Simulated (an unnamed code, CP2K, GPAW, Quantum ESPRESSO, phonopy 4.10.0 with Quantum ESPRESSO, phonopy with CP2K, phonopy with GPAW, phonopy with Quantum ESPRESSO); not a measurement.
# NaCl (Fm-3m): zone-centre modes from displaced atoms

Wanted: relaxed cell and Γ modes of NaCl (Fm-3m), from more than one program.

Main program and level: Quantum ESPRESSO 7.5; DFT PBEsol, plane waves, GBRV ultrasoft pseudopotentials (first level).

The database entry behind the starting cell differs from later determinations by our own check (an axis about 0.4 % short against later determinations), so it need not match the best structure at ambient conditions.

## Step 1: The structure

The structure is cubic, space group Fm-3m (No. 225). Conventional cell: a = 5.620 Å, b = 5.620 Å, c = 5.620 Å, α = 90.00°, β = 90.00°, γ = 90.00°. Nearest to Na lie 6 Cl at 2.81 Å. Cl has 6 Na at 2.81 Å nearest. Farther neighbours and most contacts between anions are not listed.

## Step 2: A first look

A cheap run with smearing and empty bands tells whether the crystal has a gap, which sets the smearing width and the k meshes later on.

This step: DFT PBEsol, scalar-relativistic, plane waves, PAW; PAW set soft_1 (unnamed code).

Contents of input.yaml:

```yaml
crystal:
  lattice:
    - [-2.81, 0.0, 2.81]
    - [0.0, 2.81, 2.81]
    - [-2.81, 2.81, 0.0]
  atoms:
    - { symbol: Na, position: [0.0, 0.0, 0.0] }
    - { symbol: Cl, position: [0.5, 0.5, 0.5] }
kpoints:
  mp_grid: { grid: [6, 6, 6] }
hamiltonian:
  xc: pbesol
  pseudopotentials: { kind: paw, paw: { folder: soft_1 }, xc_functional: pbe }
scf:
  occupations: { method: gaussian, width: 0.1 }
output:
  forces: true
  stress: true
  eigenvalues: true
```

Launch:

```bash
$ dft run input.yaml --threads 2 --pin off --max-ram 5120MiB --backend cpu --events-out ev --progress --plain --runs-dir out
```

Numbers of over 12 decimals in the logs are rounded to 6 here.

The program printed:

```text
Engine: dft, aarch64-unknown-linux-gnu
Pseudopotentials: kind: paw
Pseudopotential: Na, paw, valence charge 9, recommended cutoff 420 eV (normal), soft_1/Na.paw
Pseudopotential: Cl, paw, valence charge 7, recommended cutoff 420 eV (normal), soft_1/Cl.paw
Functional definition: PBEsol
  exchange = pbesol_x
  correlation = pbesol_c
Crystal: 2 atoms, lattice volume = 44.376 Å³
Basis set: ecut = 420 eV, 893 PW (Γ), exchange–correlation on 54×54×54 points (8 copies of the dense FFT grid, shifted against one another)
Bands: 12, of which v1, the nominal top of the filled ones, is band 8 counted from 1 (7 counted from 0)
Symmetry: 48 space group operations
Space group: Fm-3m (ITA 225), of the structure as read, at distance tolerance 3.5e-5 Å
k-points: 16 of 216
Non-local potential: Na, projectors of the file, l = 0: 3, l = 1: 2, l = 2: 1
Non-local potential: Cl, projectors of the file, l = 0: 2, l = 1: 2, l = 2: 1
[...]
E_ewald      = -939.485157
  E_core_change = 0.133126  (= ΣΔE_core)
  E_smearing   = -0.000000  (= −TS)
  E_closure    = -0.000000  (closes the sum)
  Σ components = -2540.287407   (vs F -2540.287407, Δ=0.00e0)
--- Forces (eV/Å), atoms counted from 1 ---
  atom   1  Na     0.00000000     0.00000000     0.00000000
  atom   2  Cl    -0.00000000    -0.00000000    -0.00000000
  max |Σ_I F_I| component: 7.69e-30 eV/Å
--- Stress (GPa, compression-positive) ---
       -0.243259      -0.000000       0.000000
        0.000000      -0.243259      -0.000000
       -0.000000       0.000000      -0.243259
  P = ⅓ Tr σ = -0.2433 GPa (-2.433 kbar)
--- Band table (eV; the first three rows and the last of 16) ---
  k-point 0: bands = [... 4 lower, -11.5959, 1.0691, 1.0691, 1.0691, 6.0455, 11.9759, 11.9759, 11.9759]
  k-point 1: bands = [... 4 lower, -11.5115, 0.4404, 0.9970, 0.9970, 6.8743, 11.1932, 12.2617, 12.2617]
  k-point 2: bands = [... 4 lower, -11.3350, -0.5237, 0.8598, 0.8598, 7.9652, 11.0297, 12.0894, 12.0894]
  k-point 15: bands = [... 4 lower, -11.1797, -0.4278, 0.1193, 0.3261, 9.3751, 9.7572, 11.4225, 13.0130]
[key lines of the parts left out:]
SCF converged after 7 iterations
Free energy (F): -2540.287407 eV
Fermi energy:    3.558380 eV
```

The job ended after 0.5 s (2 threads of Arm Neoverse V1, shared host; peak memory 0.25 GiB; 0.88 s of CPU time).

Worked out from the results:

* pressure: -0.2433 GPa
* gap on the k-mesh: 4.976 eV
* volume per atom: 22.19 Å³

A gap of 5.0 eV opens on this mesh, so the crystal is taken as an insulator; the start stands at -0.24 GPa.

## Step 3: The level's own cell, Quantum ESPRESSO PBEsol

A level has its own equilibrium cell, which is sought here; levels that aren't relaxed below take the first one's cell. Plane waves with GBRV ultrasoft potentials: the basis doesn't move with the atoms and converges with the cutoff.

This step: DFT PBEsol, plane waves, GBRV ultrasoft pseudopotentials (Quantum ESPRESSO 7.5).

Contents of relax.py:

```python
import os
import numpy as np
from ase.io import read, write
from ase.calculators.espresso import Espresso, EspressoProfile
from ase.constraints import FixSymmetry
from ase.optimize import BFGS
from ase.filters import FrechetCellFilter

def calculator(label):
    return Espresso(profile=EspressoProfile(command='mpirun -n 2 pw.x -nk 2', pseudo_dir=os.path.abspath('pseudo')), directory=label,
                    pseudopotentials={'Na': 'Na.upf', 'Cl': 'Cl.upf'}, kpts=(6, 6, 6),
                    input_data=dict(ecutwfc=61.0, ecutrho=366.0, occupations='smearing', smearing='gaussian', degauss=0.002, conv_thr=1e-10,
                                    mixing_beta=0.7, electron_maxstep=200, tprnfor=True, tstress=True))

atoms = read('POSCAR')
atoms.set_constraint(FixSymmetry(atoms, symprec=1e-3))
atoms.calc = calculator('relax')
opt = BFGS(FrechetCellFilter(atoms), trajectory='relax.traj')
if not opt.run(fmax=0.002, steps=80):
    raise RuntimeError('relaxation not converged')
print('cell', atoms.cell.cellpar().round(4), 'volume per atom', round(atoms.get_volume() / len(atoms), 4))
```

Contents of POSCAR:

```
Na Cl
 1.0000000000000000
    -2.8100000000000001    0.0000000000000000    2.8100000000000001
     0.0000000000000000    2.8100000000000001    2.8100000000000001
    -2.8100000000000001    2.8100000000000001    0.0000000000000000
 Na  Cl 
   1   1
Direct
 -0.0000000000000000  0.0000000000000000 -0.0000000000000000
  0.5000000000000000  0.5000000000000000  0.5000000000000000
```

Launch:

```bash
$ python relax.py
```

The program printed:

```text
[clock times left out]
Step          Energy          fmax
BFGS:    0    -1750.140044        0.018844
BFGS:    1    -1750.140059        0.017431
BFGS:    2    -1750.140128        0.000243
cell [ 3.9668  3.9668  3.9668 60.     60.     60.    ] volume per atom 22.0688
```

Hardware: 2 MPI ranks.

The steps of the relaxation:

```tsv
step	energy less that of the first step (eV)	volume (Å³)
1	0.0000	44.38
2	0.0000	44.36
3	-0.0001	44.14
```

```tsv
conventional cell, symmetrised	before	after	change
a (Å)	5.620	5.610	-0.2 %
b (Å)	5.620	5.610	-0.2 %
c (Å)	5.620	5.610	-0.2 %
volume (Å³/atom)	22.19	22.07	-0.5 %
```

Final coordinates:

```xyz
2
Lattice="-2.8050 0.0000 2.8050 0.0000 2.8050 2.8050 -2.8050 2.8050 0.0000" Properties=species:S:1:pos:R:3 pbc="T T T"
Na    0.0000    0.0000    0.0000
Cl   -2.8050    2.8050    2.8050
```

Worked out from the results:

| Item | Value |
| --- | --- |
| volume per atom | 22.07 Å³ |

The cutoff is raised for this step, since the stress converges more slowly than the forces and a low one would shrink the cell.

## Step 4: Forces on displaced atoms, Quantum ESPRESSO PBEsol (own cell)

At the zone centre all cells move alike, so single atoms of the unit cell are moved, by 0.01 Å along the few directions that symmetry leaves unlike.

Contents of forces.py:

```python
import os
import numpy as np
from ase.io import read, write
from ase.calculators.espresso import Espresso, EspressoProfile
from glob import glob

def calculator(label):
    return Espresso(profile=EspressoProfile(command='mpirun -n 2 pw.x -nk 2', pseudo_dir=os.path.abspath('pseudo')), directory=label,
                    pseudopotentials={'Na': 'Na.upf', 'Cl': 'Cl.upf'}, kpts=(6, 6, 6),
                    input_data=dict(ecutwfc=45.0, ecutrho=270.0, occupations='smearing', smearing='gaussian', degauss=0.002, conv_thr=1e-10,
                                    mixing_beta=0.7, electron_maxstep=200, tprnfor=True, tstress=False))

forces = []
for name in sorted(glob('POSCAR-*')):
    atoms = read(name, format='vasp')
    atoms.calc = calculator(name.replace('POSCAR', 'disp'))
    forces.append(atoms.get_forces())
    print(name, 'energy', round(atoms.get_potential_energy(), 6), 'eV  largest force', round(float(abs(forces[-1]).max()), 5), 'eV/A', flush=True)
np.save('forces.npy', np.array(forces))
```

Contents of POSCAR:

```
Na Cl
 1.0000000000000000
    -2.8049593000000015    0.0000000000000000    2.8049593000000019
     0.0000000000000000    2.8049593000000019    2.8049593000000015
    -2.8049593000000015    2.8049593000000019    0.0000000000000000
 Na  Cl 
   1   1
Direct
  0.0000000000000000  0.0000000000000000 -0.0000000000000000
  0.5000000000000001  0.5000000000000000  0.5000000000000000
```

Contents of displace.py:

```python
import phonopy
from phonopy.interface.calculator import read_crystal_structure, write_supercells_with_displacements

cell, info = read_crystal_structure('POSCAR', interface_mode='vasp')
ph = phonopy.Phonopy(cell, supercell_matrix=[1, 1, 1], primitive_matrix='P')
ph.generate_displacements(distance=0.01)
write_supercells_with_displacements('vasp', ph.supercell, ph.supercells_with_displacements)
ph.save('phonopy_disp.yaml')
print(len(ph.supercells_with_displacements), 'displaced supercells of', len(ph.supercell), 'atoms')
```

Launch:

```bash
$ python displace.py
$ python forces.py
```

The program printed:

```text
POSCAR-001 energy -1750.136814 eV  largest force 0.0101 eV/A
POSCAR-002 energy -1750.136814 eV  largest force 0.0101 eV/A
```

The largest force component is 0.010 eV/Å. The forces are taken at 45 Ry, well under the cutoff of the relaxation, so they carry a larger basis error.

## Step 5: Force constants by phonopy, Quantum ESPRESSO PBEsol (own cell)

Forces over shifts give the constants, symmetry fills in the rest, and the drift of the forces is removed so that the acoustic modes vanish at Γ.

Contents of phonons.py:

```python
import numpy as np
import phonopy

ph = phonopy.load('phonopy_disp.yaml', produce_fc=False, is_nac=False)
f = np.load('forces.npy')
ph.forces = f - f.mean(axis=1, keepdims=True)
ph.produce_force_constants()
ph.symmetrize_force_constants()
ph.run_qpoints([[0, 0, 0]])
print('THz', np.round(ph.qpoints.frequencies[0], 3))
ph.set_irreps([0, 0, 0], degeneracy_tolerance=0.05)
ph.show_irreps()
```

Launch:

```bash
$ python phonons.py
```

The program printed:

```text
THz [-0.     0.     0.     5.002  5.002  5.002]

-------------------------------
  Irreducible representations
-------------------------------
q-point: [0. 0. 0.]
Point group: m-3m
Point group at q-point: m-3m

Original rotation matrices:

     1         2         3         4         5         6
 --------  --------  --------  --------  --------  --------
  1  0  0  -1  0  0   1  1  1  -1 -1 -1   0  1  0   0 -1  0
  0  1  0   0 -1  0   0  0 -1   0  0  1   1  0  0  -1  0  0
  0  0  1   0  0 -1  -1  0  0   1  0  0  -1 -1 -1   1  1  1

     7         8         9        10        11        12
 --------  --------  --------  --------  --------  --------
  0  0 -1   0  0  1   0  0  1   0  0 -1  -1  0  0   1  0  0
  1  1  1  -1 -1 -1  -1 -1 -1   1  1  1   0 -1  0   0  1  0
  0 -1  0   0  1  0   1  0  0  -1  0  0   1  1  1  -1 -1 -1

    13        14        15        16        17        18
 --------  --------  --------  --------  --------  --------
 -1 -1 -1   1  1  1   0 -1  0   0  1  0   0  0  1   0  0 -1
  0  0  1   0  0 -1  -1  0  0   1  0  0   0  1  0   0 -1  0
  0  1  0   0 -1  0   0  0 -1   0  0  1  -1 -1 -1   1  1  1

    19        20        21        22        23        24
 --------  --------  --------  --------  --------  --------
 -1  0  0   1  0  0  -1 -1 -1   1  1  1   0 -1  0   0  1  0
  0  0 -1   0  0  1   1  0  0  -1  0  0   1  1  1  -1 -1 -1
  0 -1  0   0  1  0   0  0  1   0  0 -1  -1  0  0   1  0  0

    25        26        27        28        29        30
 --------  --------  --------  --------  --------  --------
  1  0  0  -1  0  0   1  1  1  -1 -1 -1   0  1  0   0 -1  0
 -1 -1 -1   1  1  1   0 -1  0   0  1  0   0  0  1   0  0 -1
  0  1  0   0 -1  0   0  0 -1   0  0  1   1  0  0  -1  0  0

    31        32        33        34        35        36
 --------  --------  --------  --------  --------  --------
  0  0 -1   0  0  1  -1 -1 -1   1  1  1   0 -1  0   0  1  0
[...]
37        38        39        40        41        42
 --------  --------  --------  --------  --------  --------
[...]
43        44        45        46        47        48
 --------  --------  --------  --------  --------  --------
[...]
Transformation matrix:

-0.500  0.000 -0.500
 0.000  0.500  0.500
 0.500  0.500  0.000

Rotation matrices after transformation matrix:

     E         i        C4        S4       C4^2       sgh
 --------  --------  --------  --------  --------  --------
[...]
C4        S4       C4^2       sgh       C2        sgd
 --------  --------  --------  --------  --------  --------
[...]
C4^2       sgh       C2        sgd       C3        S6
 --------  --------  --------  --------  --------  --------
[...]
C2        sgd       C3        S6        C4        S4
 --------  --------  --------  --------  --------  --------
[...]
C3        S6        C2        sgd       C3        S6
 --------  --------  --------  --------  --------  --------
[...]
C4        S4        C3        S6        C4        S4
 --------  --------  --------  --------  --------  --------
[...]
0  1  0   0 -1  0   0  0  1   0  0 -1   0  0  1   0  0 -1
  1  0  0  -1  0  0   1  0  0  -1  0  0   0 -1  0   0  1  0

    C3        S6        C2        sgd       C3        S6
 --------  --------  --------  --------  --------  --------
  0 -1  0   0  1  0  -1  0  0   1  0  0   0 -1  0   0  1  0
  0  0  1   0  0 -1   0  0  1   0  0 -1   0  0 -1   0  0  1
 -1  0  0   1  0  0   0  1  0   0 -1  0   1  0  0  -1  0  0

    C2        sgd       C3        S6        C4        S4
 --------  --------  --------  --------  --------  --------
 -1  0  0   1  0  0   0  1  0   0 -1  0   1  0  0  -1  0  0
  0  0 -1   0  0  1   0  0 -1   0  0  1   0  0 -1   0  0  1
  0 -1  0   0  1  0  -1  0  0   1  0  0   0  1  0   0 -1  0

Character table:

  1 (  -0.000): T1u
    ( 3,   0.0) ( 3, 180.0) ( 1,   0.0) ( 1, 180.0) ( 1, 180.0) ( 1,   0.0)
    ( 1,   0.0) ( 1, 180.0) ( 1, 180.0) ( 1,   0.0) ( 1, 180.0) ( 1,   0.0)
    ( 1, 180.0) ( 1,   0.0) ( 1, 180.0) ( 1,   0.0) ( 0,   0.0) ( 0,   0.0)
    ( 1, 180.0) ( 1,   0.0) ( 0,   0.0) ( 0,   0.0) ( 1,   0.0) ( 1, 180.0)
    ( 0,   0.0) ( 0,   0.0) ( 1, 180.0) ( 1,   0.0) ( 0,   0.0) ( 0,   0.0)
    ( 1,   0.0) ( 1, 180.0) ( 0,   0.0) ( 0,   0.0) ( 1,   0.0) ( 1, 180.0)
    ( 0,   0.0) ( 0,   0.0) ( 1, 180.0) ( 1,   0.0) ( 0,   0.0) ( 0,   0.0)
    ( 1, 180.0) ( 1,   0.0) ( 0,   0.0) ( 0,   0.0) ( 1,   0.0) ( 1, 180.0)

  4 (   5.002): T1u
    ( 3,   0.0) ( 3, 180.0) ( 1,   0.0) ( 1, 180.0) ( 1, 180.0) ( 1,   0.0)
    ( 1,   0.0) ( 1, 180.0) ( 1, 180.0) ( 1,   0.0) ( 1, 180.0) ( 1,   0.0)
    ( 1, 180.0) ( 1,   0.0) ( 1, 180.0) ( 1,   0.0) ( 0,   0.0) ( 0,   0.0)
    ( 1, 180.0) ( 1,   0.0) ( 0,   0.0) ( 0,   0.0) ( 1,   0.0) ( 1, 180.0)
    ( 0,   0.0) ( 0,   0.0) ( 1, 180.0) ( 1,   0.0) ( 0,   0.0) ( 0,   0.0)
    ( 1,   0.0) ( 1, 180.0) ( 0,   0.0) ( 0,   0.0) ( 1,   0.0) ( 1, 180.0)
    ( 0,   0.0) ( 0,   0.0) ( 1, 180.0) ( 1,   0.0) ( 0,   0.0) ( 0,   0.0)
    ( 1, 180.0) ( 1,   0.0) ( 0,   0.0) ( 0,   0.0) ( 1,   0.0) ( 1, 180.0)
```

Worked out from the results:

- highest optical zone-centre mode (no LO-TO term): 166.9 cm⁻¹
- lowest optical zone-centre mode: 166.9 cm⁻¹

No LO-TO term; unit eigenvectors of the mass-weighted matrix. The modes at Γ (shares of kinetic energy by element, %):

```tsv
mode	frequency (cm⁻¹)	symmetry	Na %	Cl %
1	0.0	T1u	39	61
2	0.0	T1u	39	61
3	0.0	T1u	39	61
4	166.9	T1u	61	39
5	166.9	T1u	61	39
6	166.9	T1u	61	39
```

Displacements in mode 5 (166.9 cm⁻¹), the largest set to 1:
```
Na1  1.00  0.00  0.00
Cl2 -0.65  0.00  0.00
```

The lowest optical mode at Γ lies at 167 cm⁻¹.

## Step 6: Forces on displaced atoms, GPAW LDA dzp

Atomic orbitals (dzp) on a grid make a smaller and less complete basis than plane waves.

This step: DFT LDA, scalar-relativistic, numerical atomic orbitals (dzp), GPAW PAW setups (GPAW 26.7.0).

Contents of forces.py:

```python
import os
import numpy as np
from ase.io import read, write
from gpaw import GPAW, FermiDirac
from glob import glob
from ase.parallel import parprint, world

def calculator(label):
    return GPAW(mode='lcao', basis='dzp', h=0.14, xc='LDA', kpts={'size': (6, 6, 6), 'gamma': True},
                occupations=FermiDirac(0.01), convergence={'density': 1e-7}, maxiter=200, txt=label + '.txt')

forces = []
for name in sorted(glob('POSCAR-*')):
    atoms = read(name, format='vasp')
    atoms.calc = calculator(name.replace('POSCAR', 'disp'))
    forces.append(atoms.get_forces())
    parprint(name, 'energy', round(atoms.get_potential_energy(), 6), 'eV  largest force', round(float(abs(forces[-1]).max()), 5), 'eV/A', flush=True)
if world.rank == 0:
    np.save('forces.npy', np.array(forces))
```

POSCAR is that of step 4.

displace.py is that of step 4.

Launch:

```bash
$ python displace.py
$ mpirun -n 2 gpaw python forces.py
```

The program printed:

```text
POSCAR-001 energy -7.225927 eV  largest force 0.01025 eV/A
POSCAR-002 energy -7.225854 eV  largest force 0.02203 eV/A
```

Hardware: 2 MPI ranks.

Numbers from this step:

| Item | Value |
| --- | --- |
| net force left over, by displaced cell | 2.50e-4, 0.01177 eV/Å |

The largest force components lie between 0.010 and 0.022 eV/Å. Moving one of two atoms equals moving the other the opposite way, so to first order the two forces should match; they don't, which points to a grid ripple or an electronic state that jumps, and the modes from them can't be trusted. The forces don't sum to zero: up to 0.012 eV/Å is left over, a ripple of the grid that the frequencies inherit.

(Continued in part 2 of 2.)

[Host names and launcher messages were left out of these logs when they were recorded.]

[Logs are printed without paths, hosts, clocks, repeated set-up lines and the standing remarks that a program may print on its own settings, such as how far it seeks lower states.]

[Hosts, paths, dates, database ids (printed as entryN), source tags and the programs' standing remarks are cut or masked in the printed files.]
